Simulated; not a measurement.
## TiSi2 (Cmcm): pressure against volume, fitted and tested on a withheld row

System: TiSi2 (Cmcm), 4 Si and 2 Ti in the cell. From the study “TiSi2 (Cmcm): zone-centre modes under pressure”.

Method: DFT LDA, scalar-relativistic, plane waves, PAW; PAW set soft_1. Settings shared by all rows: cutoff 420 eV. The PAW files were made for PBE; the program adapts parts of them to the functional of the run, but their partial waves stay those of PBE, an approximation that was not tested in this session. Only the zone centre was solved, so an instability at another wavevector cannot show here.

Each row is one cell with its response, relaxed at fixed volume as far as symmetry leaves anything free; energies are extrapolated to zero smearing, and E0 is that at rest; shape and atoms are relaxed in each cell where symmetry leaves them free; all runs use 12×12×12 k points and Methfessel-Paxton smearing of 0.2 eV.

The table, with one value held back:

```
volume (Å³/atom)  pressure (GPa)
          12.242           18.98
          12.514           14.33
          12.786           10.15
          13.058            6.40
           13.33            3.03
          13.466            1.47
          13.602            0.00
          13.874               ?
          14.146           -5.18
          14.418           -7.38
```

Q: What pressure should the row at volume = 13.874 Å³/atom hold? Fit a suitable law to the other rows.

**Law.** The bulk modulus is B = −dP/d ln V, and it changes with volume, so the pressure is fitted as a parabola in u = ln(V/13.466). In symbols, P = c0 + c1 u + c2 u², with pressure in GPa.

**Fit.** Least squares on 9 rows gives c0 = 1.4477, c1 = -151.55 and c2 = 335.003.

```
volume (Å³/atom)          u  computed     fit  computed − fit
          12.242  -0.095295     18.98  18.932           0.048
          12.514   -0.07332     14.33  14.360          -0.030
          12.786  -0.051817     10.15  10.200          -0.050
          13.058  -0.030767      6.40   6.428          -0.028
           13.33  -0.010151      3.03   3.021           0.009
          13.466          0      1.47   1.448           0.022
          13.602   0.010049      0.00  -0.041           0.041
          14.146   0.049264     -5.18  -5.205           0.025
          14.418   0.068309     -7.38  -7.341          -0.039
```

At V = 13.466, where u = 0, the slope gives B = −dP/d ln V = 152 GPa. The fit crosses zero pressure at u = 0.00976, V = 13.6 Å³/atom.

**Prediction.** At volume = 13.874 Å³/atom, u = 0.029849, so the law predicts -2.777 GPa. The computed value is -2.72 GPa, 0.057 above the prediction. The row lies between fitted rows, so this is an interpolation. The miss is 1.6 times the rms residual of the fit, 0.035.

Wall times in the study that this comes from, which may hold more runs than are used here (LDA, TiSi2, 6 atoms, cutoff 420 eV), all on 4 threads of Intel Xeon Platinum 8259CL at 2.50GHz (Skylake/Cascade Lake), shared host:

| run | k-mesh | runs | wall time |
| --- | --- | --- | --- |
| cell relaxation | 10×10×10 | 1 | 27 s |
| cell relaxation | 12×12×12 | 10 | 41 to 83 s each |
| DFPT phonons | 12×12×12 | 10 | 2.6 to 3.5 min each |

[Logs are printed without paths, hosts, clocks, repeated set-up lines and the standing remarks that a program may print on its own settings, such as how far it seeks lower states.]

[Hosts, paths, dates, database ids (printed as entryN), source tags and the programs' standing remarks are cut or masked in the printed files.]
